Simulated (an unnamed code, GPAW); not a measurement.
**CdHOF (model structure): what the settings do to the optical spectrum**

Settings are changed, step by step, from a base run on CdHOF (model structure). The structure is a model built here, which may or may not match a known phase. The cell is first relaxed with the unnamed code.

Program: GPAW 26.7.0. Level of theory: DFT, RPBE, plane-wave PAW (GPAW data sets), scalar-relativistic, RPA, optical limit. Results are calculated unless marked as measured.

### Step 1. Set-up

The cell holds 4 atoms: 1 Cd, 1 F, 1 O and 1 H. Its edges and angles: a = 3.232 Å, b = 3.232 Å, c = 29.876 Å, α = 90.0°, β = 90.0°, γ = 60.0°. All Cl replaced by F in a single layer of CdHClO. Vacuum lies along c. The height across the vacuum is the one that the program set for its solve, not the one typed.

### Step 2. Relaxation

Spectra hang on bond lengths, so the cell is first brought to its minimum.

This step: DFT, RPBE, plane-wave PAW, default files, scalar-relativistic, relaxation (unnamed code).

Input file input.yaml:

```yaml
crystal:
  lattice:
    - [3.2320758, 0.0, 0.0]
    - [1.6160379, 2.79905975, 0.0]
    - [0.0, 0.0, 19.44460935]
  atoms:
    - { symbol: Cd, position: [0.0, 0.0, 0.49826459] }
    - { symbol: F, position: [0.33333333, 0.33333333, 0.42188363] }
    - { symbol: O, position: [0.66666667, 0.66666667, 0.5359841] }
    - { symbol: H, position: [0.66666667, 0.66666667, 0.57811637] }
  periodic: [true, true, false]
kpoints:
  mp_grid: { grid: [8, 8, 1] }
scf:
  occupations: { method: fermi_dirac, width: 0.05 }
hamiltonian:
  xc: rpbe
output:
  forces: true
  stress: true
  write_density: true
  write_potential: true
  elf: true
  volumetric_format: npy
relax:
  f_tol: 0.02
  max_steps: 50
  cell: {}
```

On the command line:

```bash
$ dft run input.yaml --threads 1 --pin off --max-ram 4096MiB --backend cpu --events-out ev --progress --plain --runs-dir out
```

Numbers of over 12 decimals in the logs are rounded to 6 here.

Output:

```text
[...]
cell:  # Å, volume = 339.5463 Å³
    - [3.622635, 1.4453608713997464e-17, 0]
    - [1.811318, 3.137294, 0]
    - [0, 0, 29.875769]
  atoms:
    - { symbol: Cd, position: [-6.661796608390016e-18, 2.949029909160572e-17, 0.313296] }
    - { symbol: F, position: [0.333333, 0.333333, 0.279129] }
    - { symbol: O, position: [0.666667, 0.666667, 0.349574] }
    - { symbol: H, position: [0.666667, 0.666667, 0.381989] }
[key lines of the parts left out:]
SCF converged after 9 iterations
Free energy (F): -9658.878256 eV
Fermi energy:    -4.977137 eV
P = ½ c Tr σ = 0.0042 N/m
```

Wall time 77 s (1 thread of Arm Neoverse V2, shared host); peak memory 0.47 GiB.

With the open boundary the program solves in a cell lengthened to 29.9 Å along the normal; volumes below are of that cell.

The steps of the relaxation:

| step | energy less that of the first step (eV) | largest force component (eV/Å) | volume (Å³) |
| --- | --- | --- | --- |
| 1 | 0.0000 | 12.6235 | 270.28 |
| 2 | -2.1674 | 2.7632 | 282.08 |
| 3 | -2.7622 | 0.5831 | 302.39 |
| 4 | -2.8314 | 0.2938 | 318.71 |
| 5 | -2.8335 | 0.0643 | 322.74 |
| 6 | -2.8336 | 0.0166 | 322.67 |
| 7* | -2.9329 | 0.0066 | 322.67 |
| 8 | -2.9493 | 0.0105 | 332.98 |
| 9 | -2.9474 | 0.1361 | 339.50 |
| 10 | -2.9481 | 0.0301 | 339.00 |
| 11 | -2.9483 | 0.0001 | 338.86 |
| 12* | -2.9598 | 0.0032 | 338.86 |
| 13 | -2.9595 | 0.0015 | 339.55 |
| 14* | -2.9599 | 0.0016 | 339.55 |

Relaxation steps marked * repeat the geometry before them on a plane-wave basis chosen anew for their cell, so energy and pressure can jump there.

Forces are held to the 6 operations that the run works with; a distortion that breaks them can't arise in this run.

| cell as run | before | after | change |
| --- | --- | --- | --- |
| a (Å) | 3.232 | 3.623 | +12.1 % |
| b (Å) | 3.232 | 3.623 | +12.1 % |

The atoms that moved most (Å, along periodic axes as changes of fractional coordinates times the final cell, across vacuum about the mean position):

```csv
atom,dx,dy,dz,length
Cd1,0.000,0.000,-0.329,0.329
H4,0.000,0.000,0.171,0.171
F2,0.000,0.000,0.136,0.136
O3,0.000,0.000,0.022,0.022
```

The relaxed structure:

```cif
data_structure
_symmetry_space_group_name_H-M 'P 1'
_symmetry_Int_Tables_number 1
_cell_length_a 3.6226
_cell_length_b 3.6226
_cell_length_c 29.8758
_cell_angle_alpha 90.000
_cell_angle_beta 90.000
_cell_angle_gamma 60.000
_cell_volume 339.55
loop_
_atom_site_label
_atom_site_type_symbol
_atom_site_fract_x
_atom_site_fract_y
_atom_site_fract_z
_atom_site_occupancy
Cd1 Cd 0.00000 0.00000 0.31330 1
F2 F 0.33333 0.33333 0.27913 1
O3 O 0.66667 0.66667 0.34957 1
H4 H 0.66667 0.66667 0.38199 1
```

The relaxation ends with a largest force component of 0.0016 eV/Å.

### Step 3. Ground state

The self-consistent density comes first; it also tells whether there is a gap, which decides the occupations and the need for a Drude term.

This step: DFT, RPBE, plane-wave PAW (GPAW data sets), scalar-relativistic, ground state (GPAW 26.7.0).

The cell differs from the one that the last finished run ended in (c 29.876 → 19.445 Å).

Input file gs.py:

```python
from ase import Atoms
from ase.dft.bandgap import bandgap
from gpaw import GPAW, PW, FermiDirac

atoms = Atoms(['Cd', 'F', 'O', 'H'],
              cell=[[3.62263540, 0.00000000, 0.00000000],
                    [1.81131770, 3.13729429, 0.00000000],
                    [0.00000000, 0.00000000, 19.44460935]],
              scaled_positions=[[1.00000000, 0.00000000, 0.47347552],
                                [0.33333333, 0.33333333, 0.42097976],
                                [0.66666667, 0.66666667, 0.52921563],
                                [0.66666667, 0.66666667, 0.57902024]],
              pbc=[True, True, False])
atoms.calc = GPAW(mode=PW(500), xc='RPBE', kpts={'size': (7, 7, 1), 'gamma': True},
                  occupations=FermiDirac(0.05), maxiter=150, txt='gs.txt')
print('energy (eV)', atoms.get_potential_energy())
print('Fermi level (eV)', atoms.calc.get_fermi_level())
print('valence electrons', atoms.calc.get_number_of_electrons())
print('gap (eV)', bandgap(atoms.calc, output=None)[0])
print('direct gap (eV)', bandgap(atoms.calc, direct=True, output=None)[0])
atoms.calc.write('gs.gpw')
```

On the command line:

```bash
$ OMP_NUM_THREADS=1 python gs.py
```

Output:

```text
__  _  _
 | _ |_)|_||  |
 |__||  | ||/\| - 26.7.0

Versions:
  Python: 3.12.14
  ASE:    3.29.0
  Numpy:  2.5.5
  Scipy:  1.18.1
  Libxc:  7.0.0

Input parameters:
  mode=PW(ecut=500.0),
  kpts=MonkhorstPack(size=(7, 7, 1), gamma=True),
  maxiter=150,
  occupations=Occupations(name='fermi-dirac', width=0.05, fixmagmom=False),
  xc=XC(name='RPBE')

Diagonalizing LCAO Hamiltonian
Converting LCAO to pw mode

[...]
|          6 |        -9.868 |     2.000 |
[...]
|         16 |         2.161 |     0.000 |
|         17 |         2.447 |     0.000 |

Gap: 2.801 eV
Transition (v -> c):
  (s=0, k=0, n=12, [0.00, 0.00, 0.00]) -> (s=0, k=0, n=13, [0.00, 0.00, 0.00])
No difference between direct/indirect transitions
vacuum-level: 1.791  # V

--- standard output ---
energy (eV) -15.538812
Fermi level (eV) -3.563478
valence electrons 26.0
gap (eV) 2.800577
direct gap (eV) 2.800577
[key lines of the parts left out:]
Converged in 10 steps
Free energy:     -15.538812
dipole moment: (6.165697, -9.916886, 0.242309)  # |e|*Ang
```

This step gave:

| Quantity | Value |
| --- | --- |
| energy | -15.54 eV |
| Fermi energy | -3.563 eV |
| gap on the k-mesh | 2.801 eV |
| direct gap on the mesh | 2.801 eV |
| electrons | 26 |

There is a gap, 2.80 eV on this mesh (points off the mesh can give less), so no carriers' term is needed.

### Step 4. Bands for the response

The response needs many more empty bands than the density does.

This step: DFT, RPBE, plane-wave PAW (GPAW data sets), scalar-relativistic, bands at fixed density (GPAW 26.7.0).

Input file nscf.py:

```python
from ase.dft.bandgap import bandgap
from gpaw import GPAW, FermiDirac

calc = GPAW('gs.gpw').fixed_density(kpts={'size': (18, 18, 1), 'gamma': True}, nbands=60, convergence={'bands': 54},
                                    occupations=FermiDirac(0.001), txt='nscf.txt')
print('gap (eV)', bandgap(calc, output=None)[0])
print('direct gap (eV)', bandgap(calc, direct=True, output=None)[0])
print('top band over the Fermi level (eV)', min(calc.get_eigenvalues(kpt=k)[53] for k in range(len(calc.get_ibz_k_points()))) - calc.get_fermi_level())
calc.write('full.gpw', mode='all')
```

On the command line:

```bash
$ OMP_NUM_THREADS=1 python nscf.py
```

Output:

```text
Diagonalizing LCAO Hamiltonian
Converting LCAO to pw mode
convergence criteria:
- Maximum integral of absolute [eigenst]ate change: 4e-08 eV^2 / valence electron
maximum number of iterations: 150

SCF iterations
|iter     |      energy | eigst |  dens |
|iter:   1||             | +3.59 |       |
|iter:   2||             | +2.19 |       |
|iter:   3||             | +1.16 |       |
[...]
|iter:  13||             | -6.85 |       |
|iter:  14||             | -7.37 |       |
|iter:  15||             | -7.85c|       |
SCF steps: 15
  __  _  _
 | _ |_)|_||  |
 |__||  | ||/\| - 26.7.0

Versions:
  Python: 3.12.14
  ASE:    3.29.0
  Numpy:  2.5.5
  Scipy:  1.18.1
  Libxc:  7.0.0

Input parameters:
  mode=PW(ecut=500.0),
  convergence={'bands': 54},
  gpts=array([ 20,  20, 105]),
  kpts=MonkhorstPack(size=(18, 18, 1), gamma=True),
  maxiter=150,
  nbands=60,
  occupations=Occupations(name='fermi-dirac', width=0.001, fixmagmom=False),
  parallel={},
  xc=XC(name='RPBE')

--- standard output ---
gap (eV) 2.800577
direct gap (eV) 2.800577
top band over the Fermi level (eV) 21.451249
```

### Step 5. Dielectric function, RPA

Local fields let the induced charge screen the field inside the cell, which as a rule lowers ε, most along directions where the density is uneven.

This step: DFT, RPBE, plane-wave PAW (GPAW data sets), scalar-relativistic, RPA, optical limit (GPAW 26.7.0).

Input file df.py:

```python
from gpaw.response.df import DielectricFunction

df = DielectricFunction('full.gpw', frequencies={'type': 'nonlinear', 'domega0': 0.03, 'omega2': 8},
                        ecut=80,
                        eta=0.05,
                        nbands=54,
                        truncation='2D',
                        txt='df.txt')
for direction in ['x', 'z']:
    df.get_polarizability(xc='RPA', direction=direction, filename=f'df_{direction}.csv')
```

On the command line:

```bash
$ OMP_NUM_THREADS=1 python df.py
```

Output:

```text
Using integrator: PointIntegrator
NonLinearFrequencyDescriptor(from 0.000 to 45.181 eV, 452 points)
Nonperiodic BCs:  [False False  True]
Using integrator: PointIntegrator
NonLinearFrequencyDescriptor(from 0.000 to 45.181 eV, 452 points)
Nonperiodic BCs:  [False False  True]

Calculating chi0 body with:
    Ground state adapter containing:
    Number of spins: 1
    Number of kpoints: 324
    Number of irreducible kpoints: 91
    Number of completely occupied states: 13
    Number of partially occupied states: 13

    Linear response parametrization:
    q_c: [0.0, 0.0, 0.0]
[...]
Calculating chi0 optical extensions with:
    Ground state adapter containing:
    Number of spins: 1
    Number of kpoints: 324
    Number of irreducible kpoints: 91
    Number of completely occupied states: 13
    Number of partially occupied states: 13

    Linear response parametrization:
    Number of frequency points: 452
    Planewave cutoff: 80.0
    Number of bands: 54
    Number of planewaves: 371
    Broadening (eta): 0.05
Integrating chi0 head and wings.

Symmetries of q_c:
    Direct symmetries (Uq -> q): 2
    Indirect symmetries (TUq -> q): 2
In total 4 allowed symmetries.

91 groups of equivalent kpoints. 71.913580% reduction.

Integral kind: spectral function wings
```

Numbers from this step:

| Item | Value |
| --- | --- |
| static polarisability along x | 0.6556 Å |

The absorbance of the free sheet, E ∥ x has structure finer than the step of the table below, so its rows give means over 1 eV, whole bins alone (the curve runs from 0 to 21.3 eV). Peaks (eV: height): 8.3: 5.46, 9.0: 4.15, 10.1: 4.03, 11.0: 4.54, 11.3: 4.60, 13.7: 5.72, 15.2: 5.14.

Sum at mesh points, not converged in k; values under the direct gap are tails of Lorentzian lines. Absorbance of the free sheet, E ∥ x against photon energy; means over each step:

photon energy (eV), absorbance of the free sheet, E ∥ x (%) and a bar:
```
        1       0.00 
        2       0.01 
        3       0.46 ###
        4       0.98 #######
        5       1.74 ############
        6       1.98 #############
        7       2.70 ##################
        8       3.44 #######################
        9       3.91 ##########################
       10       3.36 #######################
       11       4.13 ############################
       12       3.42 #######################
       13       3.54 ########################
       14       4.42 ##############################
       15       4.47 ##############################
       16       3.51 ########################
       17       3.09 #####################
       18       3.15 #####################
       19       3.27 ######################
       20       3.06 #####################
```

### Step 6. Broadening, 0.3 eV

The broadening is typed; it stands in for lifetimes and for the finite mesh, and it sets peak heights.

Input file df.py:

```python
from gpaw.response.df import DielectricFunction

df = DielectricFunction('full.gpw', frequencies={'type': 'nonlinear', 'domega0': 0.03, 'omega2': 8},
                        ecut=80,
                        eta=0.3,
                        nbands=54,
                        truncation='2D',
                        txt='df.txt')
for direction in ['x']:
    df.get_polarizability(xc='RPA', direction=direction, filename=f'df_{direction}.csv')
```

On the command line:

```bash
$ OMP_NUM_THREADS=1 python df.py
```

Output:

```text
Using integrator: PointIntegrator
NonLinearFrequencyDescriptor(from 0.000 to 45.181 eV, 452 points)
Nonperiodic BCs:  [False False  True]
Using integrator: PointIntegrator
NonLinearFrequencyDescriptor(from 0.000 to 45.181 eV, 452 points)
Nonperiodic BCs:  [False False  True]

Calculating chi0 body with:
    Ground state adapter containing:
    Number of spins: 1
    Number of kpoints: 324
    Number of irreducible kpoints: 91
    Number of completely occupied states: 13
    Number of partially occupied states: 13

    Linear response parametrization:
    q_c: [0.0, 0.0, 0.0]
[...]
Calculating chi0 optical extensions with:
    Ground state adapter containing:
    Number of spins: 1
    Number of kpoints: 324
    Number of irreducible kpoints: 91
    Number of completely occupied states: 13
    Number of partially occupied states: 13

    Linear response parametrization:
    Number of frequency points: 452
    Planewave cutoff: 80.0
    Number of bands: 54
    Number of planewaves: 371
    Broadening (eta): 0.3
Integrating chi0 head and wings.

Symmetries of q_c:
    Direct symmetries (Uq -> q): 2
    Indirect symmetries (TUq -> q): 2
In total 4 allowed symmetries.

91 groups of equivalent kpoints. 71.913580% reduction.

Integral kind: spectral function wings
```

Read-outs, printed or worked out from the files:

* static polarisability along x: 0.6541 Å
* strongest absorbance peak: 13.78 eV
* peak absorbance: 4.316 %

The absorbance of the free sheet has structure finer than the step of the table below, so its rows give means over 1 eV, whole bins alone (the curve runs from 0 to 21.3 eV). Peaks (eV: height): base run 8.3: 5.46, 9.0: 4.15, 10.1: 4.03, 11.0: 4.54, 11.3: 4.60, 13.7: 5.72, 15.2: 5.14; broadening, 0.3 eV 8.5: 3.98, 11.0: 3.93, 13.8: 4.32.

The runs together. Table of absorbance of the free sheet by photon energy; means over each step:

| photon energy (eV) | base run (%) | broadening, 0.3 eV (%) |
| --- | --- | --- |
| 1 | 0.00143 | 0.00843 |
| 2 | 0.0106 | 0.0574 |
| 3 | 0.464 | 0.422 |
| 4 | 0.983 | 0.951 |
| 5 | 1.74 | 1.60 |
| 6 | 1.98 | 1.97 |
| 7 | 2.70 | 2.58 |
| 8 | 3.44 | 3.26 |
| 9 | 3.91 | 3.68 |
| 10 | 3.36 | 3.44 |
| 11 | 4.13 | 3.86 |
| 12 | 3.42 | 3.53 |
| 13 | 3.54 | 3.64 |
| 14 | 4.42 | 4.15 |
| 15 | 4.47 | 4.19 |
| 16 | 3.51 | 3.58 |
| 17 | 3.09 | 3.17 |
| 18 | 3.15 | 3.14 |
| 19 | 3.27 | 3.22 |
| 20 | 3.06 | 3.06 |

The static polarisability goes from 0.656 to 0.654 Å.

### Step 7. Scissors of 1 eV

The gap is opened by hand; the transitions move up and the static response falls.

Edit df.py of step 6 so:

```diff
@@ -4,5 +4,6 @@
                         ecut=80,
-                        eta=0.3,
+                        eta=0.05,
                         nbands=54,
                         truncation='2D',
+                        eshift=1,
                         txt='df.txt')
```

On the command line:

```bash
$ OMP_NUM_THREADS=1 python df.py
```

Output:

```text
Using integrator: PointIntegrator
NonLinearFrequencyDescriptor(from 0.000 to 45.181 eV, 452 points)
Nonperiodic BCs:  [False False  True]
Using integrator: PointIntegrator
NonLinearFrequencyDescriptor(from 0.000 to 45.181 eV, 452 points)
Nonperiodic BCs:  [False False  True]

Calculating chi0 body with:
    Ground state adapter containing:
    Number of spins: 1
    Number of kpoints: 324
    Number of irreducible kpoints: 91
    Number of completely occupied states: 13
    Number of partially occupied states: 13

    Linear response parametrization:
    q_c: [0.0, 0.0, 0.0]
[...]
Calculating chi0 optical extensions with:
    Ground state adapter containing:
    Number of spins: 1
    Number of kpoints: 324
    Number of irreducible kpoints: 91
    Number of completely occupied states: 13
    Number of partially occupied states: 13

    Linear response parametrization:
    Number of frequency points: 452
    Planewave cutoff: 80.0
    Number of bands: 54
    Number of planewaves: 371
    Broadening (eta): 0.05
Integrating chi0 head and wings.

Symmetries of q_c:
    Direct symmetries (Uq -> q): 2
    Indirect symmetries (TUq -> q): 2
In total 4 allowed symmetries.

91 groups of equivalent kpoints. 71.913580% reduction.

Integral kind: spectral function wings
```

This step gave:

| Quantity | Value |
| --- | --- |
| static polarisability along x | 0.5775 Å |

The absorbance of the free sheet has structure finer than the step of the table below, so its rows give means over 0.5 eV, whole bins alone (the curve runs from 0 to 21.3 eV). Peaks (eV: height): base run 8.33: 5.46, 9.02: 4.15, 10.10: 4.03, 10.95: 4.54, 11.33: 4.60, 13.69: 5.72, 15.25: 5.14; scissors of 1 eV 9.35: 6.15, 10.03: 4.58, 11.94: 4.93, 12.34: 5.14, 13.95: 4.42, 14.68: 6.02, 16.23: 5.48.

The runs together. Table of absorbance of the free sheet by photon energy; means over each step:

```csv
photon energy (eV),base run (%),scissors of 1 eV (%)
0.5,3.1e-4,1.7e-4
1.0,0.00129,6.8e-4
1.5,0.00345,0.00165
2.0,0.00879,0.00337
2.5,0.0455,0.00657
3.0,0.568,0.0140
3.5,0.612,0.0644
4.0,0.746,0.757
4.5,1.80,0.790
5.0,1.71,0.941
5.5,1.69,2.18
6.0,2.00,2.06
6.5,2.43,2.00
7.0,2.77,2.33
7.5,2.72,2.80
8.0,3.09,3.16
8.5,4.77,3.07
9.0,3.78,3.48
9.5,3.20,5.30
10.0,3.41,4.20
10.5,3.86,3.53
11.0,4.14,3.75
11.5,3.87,4.21
12.0,3.54,4.51
12.5,3.24,4.20
13.0,3.67,3.82
13.5,4.19,3.50
14.0,4.46,3.94
14.5,3.91,4.48
15.0,4.62,4.78
15.5,4.29,4.17
16.0,3.42,4.91
16.5,3.19,4.57
17.0,3.16,3.63
17.5,2.91,3.38
18.0,3.35,3.35
18.5,2.86,3.08
19.0,3.49,3.53
19.5,3.27,3.03
20.0,3.03,3.66
20.5,2.95,3.44
21.0,2.58,3.18
```

The static polarisability goes from 0.656 to 0.578 Å.

[end of part 1 of 2]

[Machine, clock and banner lines and Python warnings are left out of the logs.]

[Logs are printed without paths, hosts, clocks, repeated set-up lines and the standing remarks that a program may print on its own settings, such as how far it seeks lower states.]

[Hosts, paths, dates, database ids (printed as entryN), source tags and the programs' standing remarks are cut or masked in the printed files.]
